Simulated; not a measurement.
# Free carriers and the phonons of Mg2Ge (Fm-3m)

Aim: how far do free carriers move the optical modes of Mg2Ge (Fm-3m)?

Method: DFT LDA, scalar-relativistic, plane waves, PAW; PAW set soft_1.

Most raw output is cut from this account.

The database entry behind the starting cell differs from later determinations by our own check (0.1 to 0.3 % short, probably kX units), so it need not match the best structure at ambient conditions.

## Step 1: The starting structure

The structure is cubic, space group Fm-3m (No. 225). Conventional cell: a = 6.378 Å, b = 6.378 Å, c = 6.378 Å, α = 90.00°, β = 90.00°, γ = 90.00°. Nearest to Mg lie 4 Ge at 2.76 Å. Nearest to Ge lie 8 Mg at 2.76 Å. Farther neighbours are not listed.

As a file:

```cif
data_structure
_symmetry_space_group_name_H-M 'P 1'
_symmetry_Int_Tables_number 1
_cell_length_a 4.5099
_cell_length_b 4.5099
_cell_length_c 4.5099
_cell_angle_alpha 60.000
_cell_angle_beta 60.000
_cell_angle_gamma 60.000
_cell_volume 64.86
loop_
_atom_site_label
_atom_site_type_symbol
_atom_site_fract_x
_atom_site_fract_y
_atom_site_fract_z
_atom_site_occupancy
Mg1 Mg 0.25000 0.25000 0.25000 1
Mg2 Mg 0.75000 0.75000 0.75000 1
Ge3 Ge 0.00000 0.00000 0.00000 1
```

## Step 2: Bringing the structure to rest

Harmonic phonons are second derivatives at a point where the forces vanish, and they are wanted at zero stress, so atoms and cell are relaxed first.

input.yaml reads:

```yaml
crystal:
  lattice:
    - [0.0, 3.189, 3.189]
    - [3.189, 0.0, 3.189]
    - [3.189, 3.189, 0.0]
  atoms:
    - { symbol: Mg, position: [0.25, 0.25, 0.25] }
    - { symbol: Mg, position: [0.75, 0.75, 0.75] }
    - { symbol: Ge, position: [0.0, 0.0, 0.0] }
kpoints:
  mp_grid: { grid: [10, 10, 10] }
hamiltonian:
  xc: lda
  pseudopotentials: { kind: paw, paw: { folder: soft_1 }, xc_functional: pbe }
scf:
  occupations: { method: gaussian, width: 0.01 }
output:
  forces: true
  stress: true
  eigenvalues: true
relax:
  adjacent_minimum: "off"
  f_tol: 0.005
  max_steps: 80
  cell: { stress_tol: 0.05 }
```

Command:

```bash
dft run input.yaml --threads 4 --pin off --max-ram 16384MiB --backend cpu --events-out ev --progress --plain --runs-dir out
```

Elapsed: 3.1 s, on 4 threads of Arm Neoverse V2, shared host; peak memory 0.38 GiB; 11 s of CPU time.

Step by step:

```csv
step,energy less that of the first step (eV),largest force component (eV/Å),pressure (GPa),volume (Å³)
1,0.0000,0.0000,-2.23,64.86
2,-0.0192,0.0000,0.51,61.56
3,-0.0200,0.0000,-0.04,62.15
4*,-0.0198,0.0000,-0.03,62.15
```

Relaxation steps marked * repeat the geometry before them on a plane-wave basis chosen anew for their cell, so energy and pressure can jump there.

The run keeps the 48 symmetry operations that it works with, so distortions that break them were not tested.

```csv
"conventional cell, symmetrised",before,after,change
a (Å),6.378,6.288,-1.4 %
b (Å),6.378,6.288,-1.4 %
c (Å),6.378,6.288,-1.4 %
volume (Å³/atom),21.62,20.72,-4.2 %
```

The relaxed structure:

```xyz
3
Lattice="0.0000 3.1439 3.1439 3.1439 0.0000 3.1439 3.1439 3.1439 0.0000" Properties=species:S:1:pos:R:3 pbc="T T T"
Mg    1.5720    1.5720    1.5720
Mg    4.7159    4.7159    4.7159
Ge    0.0000    0.0000    0.0000
```

This step gave:

```yaml
pressure: -0.03416 GPa
gap_on_the_k_mesh: 0.1009 eV
volume_per_atom: 20.72 Å³
```

In this step the volume went from 21.62 to 20.72 Å³/atom.

## Step 3: Tight relaxation

Phonons need small forces and stress, so the relaxation is finished with tight tolerances on 12×12×12 k points.

input.yaml, the sections that differ from step 2:

```yaml
crystal:
  lattice:
    - [0.0, 3.1439093074, 3.1439093074]
    - [3.1439093074, 0.0, 3.1439093074]
    - [3.1439093074, 3.1439093074, 0.0]
  atoms:
    - { symbol: Mg, position: [0.25, 0.25, 0.25] }
    - { symbol: Mg, position: [0.75, 0.75, 0.75] }
    - { symbol: Ge, position: [0.0, 0.0, 0.0] }
kpoints:
  mp_grid: { grid: [12, 12, 12] }
output:
  forces: true
  stress: true
  eigenvalues: true
  write_density: true
  write_potential: true
  elf: true
  volumetric_format: npy
relax:
  adjacent_minimum: "off"
  f_tol: 0.001
  max_steps: 60
  cell: { stress_tol: 0.01 }
# hamiltonian, scf: as in step 2
```

Elapsed: 3.6 s, on 4 threads; peak memory 0.4 GiB.

Little changed from the start: no atom moved by 0.005 Å and no cell edge by 0.1 %.

This step gave:

```yaml
pressure: 0.004242 GPa
gap_on_the_k_mesh: 0.1010 eV
volume_per_atom: 20.70 Å³
```

ELF in the ac plane of a cell with a along [110], b along [-110] and c along [001] of the cube at fractional y = 0.000, with atoms of Mg and Ge within 0.2 Å of it. It is the smooth field of the valence electrons, not physical close to the nuclei.

Values, 9 rows by 16 columns, each cell a mean:
```
0.29 0.51 0.63 0.29 0.23 0.54 0.58 0.33 0.29 0.51 0.63 0.29 0.23 0.54 0.58 0.33
0.58 0.63 0.28 0.23 0.24 0.21 0.57 0.60 0.58 0.63 0.28 0.23 0.24 0.21 0.57 0.60
0.39 0.32 0.11 0.25 0.26 0.14 0.25 0.38 0.39 0.32 0.11 0.25 0.26 0.14 0.25 0.38
0.07 0.10 0.12 0.13 0.14 0.12 0.11 0.08 0.07 0.10 0.12 0.13 0.14 0.12 0.11 0.08
0.03 0.07 0.19 0.28 0.29 0.22 0.10 0.04 0.03 0.07 0.19 0.28 0.29 0.22 0.10 0.04
0.12 0.13 0.10 0.13 0.15 0.10 0.12 0.12 0.12 0.13 0.10 0.13 0.15 0.10 0.12 0.12
0.49 0.41 0.13 0.27 0.24 0.16 0.32 0.48 0.49 0.41 0.13 0.27 0.24 0.16 0.32 0.48
0.53 0.63 0.37 0.19 0.20 0.25 0.62 0.56 0.53 0.63 0.37 0.19 0.20 0.25 0.62 0.56
0.31 0.47 0.64 0.38 0.30 0.61 0.56 0.29 0.31 0.47 0.64 0.38 0.30 0.61 0.56 0.29
```
Columns run along a (8.9 Å), rows up along c (6.3 Å), edges of the conventional cell, whose origin can differ from the input's. Atoms in or near the plane, at fractional coordinates: Mg at (0.25, 0.25), Mg at (0.75, 0.25), Mg at (0.25, 0.75), Mg at (0.75, 0.75), Ge at (0.00, 0.00), Ge at (0.50, 0.00).

Electrostatic potential energy in the ac plane of a cell with a along [110], b along [-110] and c along [001] of the cube at fractional y = 0.000, with atoms of Mg and Ge within 0.2 Å of it. With pseudopotentials it is smooth inside the atoms' cores, unlike the true potential.

Ten even steps from '_' (-77 eV) to '@' (10 eV), each cell a mean:
```
######@@@@@@@@@@@@@@##########%%@@@@@@@@@@@@%%####
####%%@@@@%%%%%%@@@@%%######%%@@@@@@%%%%@@@@@@%%##
%%@@@@@@%%++==++%%@@@@@@%%%%@@@@@@##====##@@@@@@%%
@@@@@@@@**..__..**@@@@@@@@@@@@@@%%==____==%%@@@@@@
@@@@@@@@**..__..**@@@@@@@@@@@@@@%%==____==%%@@@@@@
@@@@@@@@%%++--++%%@@@@@@@@@@@@@@@@##====##@@@@@@@@
@@@@@@@@@@%%%%%%@@@@@@@@@@@@@@@@@@@@%%%%@@@@@@@@@@
@@@@@@@@@@@@@@@@@@@@@@@@@@@@@@@@@@@@@@@@@@@@@@@@@@
@@@@@@@@@@@@@@@@@@@@@@@@@@@@@@@@@@@@@@@@@@@@@@@@@@
@@@@@@@@@@@@@@@@@@@@@@@@@@@@@@@@@@@@@@@@@@@@@@@@@@
@@@@@@@@%%##**##@@@@@@@@@@@@@@@@@@%%####%%@@@@@@@@
@@@@@@@@##--..--##@@@@@@@@@@@@@@%%++....++%%@@@@@@
@@@@@@@@**..__..**@@@@@@@@@@@@@@%%--____--%%@@@@@@
@@@@@@@@##--..--##@@@@@@@@@@@@@@%%++....++%%@@@@@@
##%%@@@@%%##**##%%@@@@%%##%%%%@@@@%%####%%@@@@%%##
####%%@@@@@@@@@@@@@@%%########%%@@@@@@@@@@@@%%####
######@@@@@@@@@@@@@@##########%%@@@@@@@@@@@@%%####
```
Columns run along a (8.9 Å; values clipped at the 3rd and 97th percentile), rows up along c (6.3 Å), edges of the conventional cell, whose origin can differ from the input's. Atoms in or near the plane, at fractional coordinates: Mg at (0.25, 0.25), Mg at (0.75, 0.25), Mg at (0.25, 0.75), Mg at (0.75, 0.75), Ge at (0.00, 0.00), Ge at (0.50, 0.00).

Valence density in the ac plane of a cell with a along [110], b along [-110] and c along [001] of the cube at fractional y = 0.000, with atoms of Mg and Ge within 0.2 Å of it. It is the smooth field of the valence electrons, not physical close to the nuclei.

Ten steps, logarithmic in the rise over the least value, from '0' (0 e/Å³) to '9' (35 e/Å³), each cell a mean:
```
8521000001268731100001137
4211000001124321000000123
1110135300111111014410111
0000278720000000058840000
0000278720000000058850000
0000035300000000015410000
0000000000000000000000000
0000000000000000000000000
0000000000000000000000000
0000000000000000000000000
0000012100000000002100000
0000157510000000037730000
0000279720000000059850000
1100157510011100037730001
2110012101112211002200112
6411000001146521000000125
9621000001269841100001148
```
Columns run along a (8.9 Å), rows up along c (6.3 Å), edges of the conventional cell, whose origin can differ from the input's. Atoms in or near the plane, at fractional coordinates: Mg at (0.25, 0.25), Mg at (0.75, 0.25), Mg at (0.25, 0.75), Mg at (0.75, 0.75), Ge at (0.00, 0.00), Ge at (0.50, 0.00).

The forces vanish by symmetry and the pressure is 0.004 GPa, within the tolerances set. The cell now holds 20.70 Å³/atom.

## Step 4: Ground state of a member: no carriers

The cell of the neutral crystal is kept with no carriers. The bands are sampled on 30×30×30 points with Fermi-Dirac filling of 0.03 eV.

input.yaml reads:

```yaml
crystal:
  lattice:
    - [0.0, 3.143295169, 3.143295169]
    - [3.143295169, 0.0, 3.143295169]
    - [3.143295169, 3.143295169, 0.0]
  atoms:
    - { symbol: Mg, position: [0.25, 0.25, 0.25] }
    - { symbol: Mg, position: [0.75, 0.75, 0.75] }
    - { symbol: Ge, position: [0.0, 0.0, 0.0] }
kpoints:
  mp_grid: { grid: [30, 30, 30] }
hamiltonian:
  xc: lda
  pseudopotentials: { kind: paw, paw: { folder: soft_1 }, xc_functional: pbe }
scf:
  occupations: { method: fermi_dirac, width: 0.03 }
output:
  forces: true
  stress: true
  eigenvalues: true
```

It took 9.4 s on 4 threads; peak memory 0.9 GiB; 36 s of CPU time.

The forces vanish by symmetry.

## Step 5: Zone-centre modes of the member: no carriers

Phonons follow from the second derivative of the energy, found here by linear response.

The zone-centre modes follow for no carriers.

input.yaml, as its differences from that of step 4:

```diff
@@ -17,4 +17,4 @@
 output:
-  forces: true
-  stress: true
   eigenvalues: true
+phonons:
+  method: dfpt
```

Run time: 2.5 min. Hardware: 4 threads; peak memory 6.2 GiB.

This step gave:

- sum-rule residual before enforcement: 2.47e-5 eV/Å²
- point group: m-3m
- highest optical mode at the zone centre (no LO-TO term): 260.2 cm⁻¹
- lowest optical zone-centre mode: 221.8 cm⁻¹

Without the LO-TO term. Patterns of degenerate modes are one choice out of their space. Modes at Γ, with each element's share of the kinetic energy:

```csv
mode,frequency (cm⁻¹),symmetry,Mg %,Ge %
1,0.0,acoustic,40,60
2,0.0,acoustic,40,60
3,0.0,acoustic,40,60
4,221.8,T1u,60,40
5,221.8,T1u,60,40
6,221.8,T1u,60,40
7,260.2,T2g,100,0
8,260.2,T2g,100,0
9,260.2,T2g,100,0
```

Displacements in mode 6 (221.8 cm⁻¹), the largest set to 1:
```
Mg1 -0.46 -0.16 -1.00
Mg2 -0.46 -0.16 -1.00
Ge3  0.31  0.11  0.67
```

Displacements in mode 9 (260.2 cm⁻¹), the largest set to 1:
```
Mg1 -0.95  0.41  1.00
Mg2  0.95 -0.41 -1.00
Ge3  0.00  0.00  0.00
```

Without the LO-TO term the lowest optical mode is real, 222 cm⁻¹, and the highest lies at 260.2 cm⁻¹.

## Step 6: Ground state of a member: 15 × 10²⁰ holes per cm³

The cell of the neutral crystal is kept with 15 × 10²⁰ holes per cm³, balanced by a uniform background. The bands are sampled on 30×30×30 points with Fermi-Dirac filling of 0.03 eV.

input.yaml, as its differences from that of step 5:

```diff
@@ -9,2 +9,3 @@
     - { symbol: Ge, position: [0.0, 0.0, 0.0] }
+total_charge: 0.09317
 kpoints:
@@ -17,4 +18,4 @@
 output:
+  forces: true
+  stress: true
   eigenvalues: true
-phonons:
-  method: dfpt
```

It took 11 s on 4 threads; peak memory 0.9 GiB.

The forces vanish by symmetry.

## Step 7: Zone-centre modes of the member: 15 × 10²⁰ holes per cm³

The zone-centre modes follow for 15 × 10²⁰ holes per cm³.

input.yaml, as its differences from that of step 6:

```diff
@@ -18,4 +18,4 @@
 output:
-  forces: true
-  stress: true
   eigenvalues: true
+phonons:
+  method: dfpt
```

The job ended after 2.6 min (4 threads; peak memory 6.2 GiB; 9.9 min of CPU time).

Numbers from this step:

| Quantity | Value |
| --- | --- |
| sum-rule residual before enforcement | 1.11e-5 eV/Å² |
| highest optical mode at the zone centre (no LO-TO term) | 251.7 cm⁻¹ |
| lowest optical zone-centre mode | 223.4 cm⁻¹ |

Without the LO-TO term. Patterns of degenerate modes are one choice out of their space. The modes at Γ (shares of kinetic energy by element, %):

```csv
mode,frequency (cm⁻¹),symmetry,Mg %,Ge %
1,0.0,acoustic,40,60
2,0.0,acoustic,40,60
3,0.0,acoustic,40,60
4,223.4,T1u,60,40
5,223.4,T1u,60,40
6,223.4,T1u,60,40
7,251.7,T2g,100,0
8,251.7,T2g,100,0
9,251.7,T2g,100,0
```

Without the LO-TO term the lowest optical mode is real, 223 cm⁻¹, and the highest lies at 251.7 cm⁻¹.

For the highest optical mode at the zone centre (no LO-TO term), step 5 gave 260 cm⁻¹; this run, with carriers -15 × 10²⁰ cm⁻³, gives 252 cm⁻¹ (-3 %).

## Step 8: A check on a coarser mesh: 2 × 10²⁰ holes per cm³

To see what the mesh is worth, the run for 2 × 10²⁰ holes per cm³ is repeated on 24×24×24 points.

input.yaml, as its differences from that of step 7:

```diff
@@ -9,5 +9,5 @@
     - { symbol: Ge, position: [0.0, 0.0, 0.0] }
-total_charge: 0.09317
+total_charge: 0.012423
 kpoints:
-  mp_grid: { grid: [30, 30, 30] }
+  mp_grid: { grid: [24, 24, 24] }
 hamiltonian:
```

Elapsed: 84 s, on 4 threads; peak memory 3.5 GiB.

Numbers from this step:

* sum-rule residual before enforcement: 2.99e-5 eV/Å²
* highest optical mode at the zone centre (no LO-TO term): 256.6 cm⁻¹
* lowest optical zone-centre mode: 222.1 cm⁻¹

The highest mode comes at 256.6 cm⁻¹, against 256.3 cm⁻¹ on 30×30×30 points.

## Step 9: A check on a coarser mesh: 10 × 10²⁰ holes per cm³

To see what the mesh is worth, the run for 10 × 10²⁰ holes per cm³ is repeated on 24×24×24 points.

input.yaml, as its differences from that of step 8:

```diff
@@ -9,3 +9,3 @@
     - { symbol: Ge, position: [0.0, 0.0, 0.0] }
-total_charge: 0.012423
+total_charge: 0.062113
 kpoints:
```

It took 84 s on 4 threads; peak memory 3.5 GiB.

This step gave:

```
sum-rule residual before enforcement                    : 1.23e-5 eV/Å²
highest optical mode at the zone centre (no LO-TO term) : 252.6 cm⁻¹
lowest optical zone-centre mode                         : 222.9 cm⁻¹
```

The highest mode comes at 252.6 cm⁻¹, against 253.0 cm⁻¹ on 30×30×30 points.

## Step 10: All members side by side

The members are set side by side, also those not shown above.

Electrons count positive and holes negative; without the LO-TO term; modes are tracked from the neutral crystal by their patterns, and those within 0.3 cm⁻¹ of each other stand once; the cell of the neutral crystal is kept and the atoms are relaxed where symmetry leaves them free; all runs use 30×30×30 k points and Fermi-Dirac smearing of 0.03 eV. Optical modes along the series:

```csv
carriers (10²⁰ cm⁻³),mode 4 T1u (cm⁻¹),mode 7 T2g (cm⁻¹)
-15,223.4,251.7
-10,222.9,253
-6,222.5,253.8
-4,222.3,254.6
-2,222.1,256.3
-1,221.9,257.8
0,221.8,260.2
```

## Step 11: Outcome

```yaml
members: 7
mode_that_changes_most_in_cm_minus1: mode 7 T2g
its_frequency_without_carriers: 260.21 cm⁻¹
its_frequency_at_minus_15_x_1e20_cm_minus3: 251.68 cm⁻¹
```

**Reading.** At 15 × 10²⁰ holes per cm³ the largest change in cm⁻¹ is that of mode 7 T2g, -8.53 cm⁻¹ from 260.21 cm⁻¹. At 2 and 10 × 10²⁰ cm⁻³ the coarser mesh moves the optical modes by up to 0.39 cm⁻¹, a measure of the error left by the mesh there. The response is adiabatic: the carriers follow the ions at once. Where they cannot, as for a zone-centre mode faster than their scattering, measured shifts differ, and line shapes are not given here. A static distortion lets holes move between the bands that it splits, which a fast mode allows only in part, so this softening can be well above the one seen in Raman spectra. The background stands for dopants without their size, scattering or local bonds, and the cell is that of the neutral crystal, although carriers also change the volume at rest, which would shift the modes as well. With a gap of only 0.10 eV at this level, the filling puts some electrons and holes into the neutral crystal too. In a polar crystal the carriers also screen the field of the longitudinal modes, often the largest effect; only modes without that field are treated here. These are harmonic frequencies of a static lattice, with warm electrons: anharmonic shifts, linewidths and thermal expansion are left out. The PAW files were made for PBE; the program adapts parts of them to the functional of the run, but their partial waves stay those of PBE, an approximation that was not tested in this session. Only the zone centre was solved, so an instability at another wavevector cannot show here.

[Logs are printed without paths, hosts, clocks, repeated set-up lines and the standing remarks that a program may print on its own settings, such as how far it seeks lower states.]

[Hosts, paths, dates, database ids (printed as entryN), source tags and the programs' standing remarks are cut or masked in the printed files.]
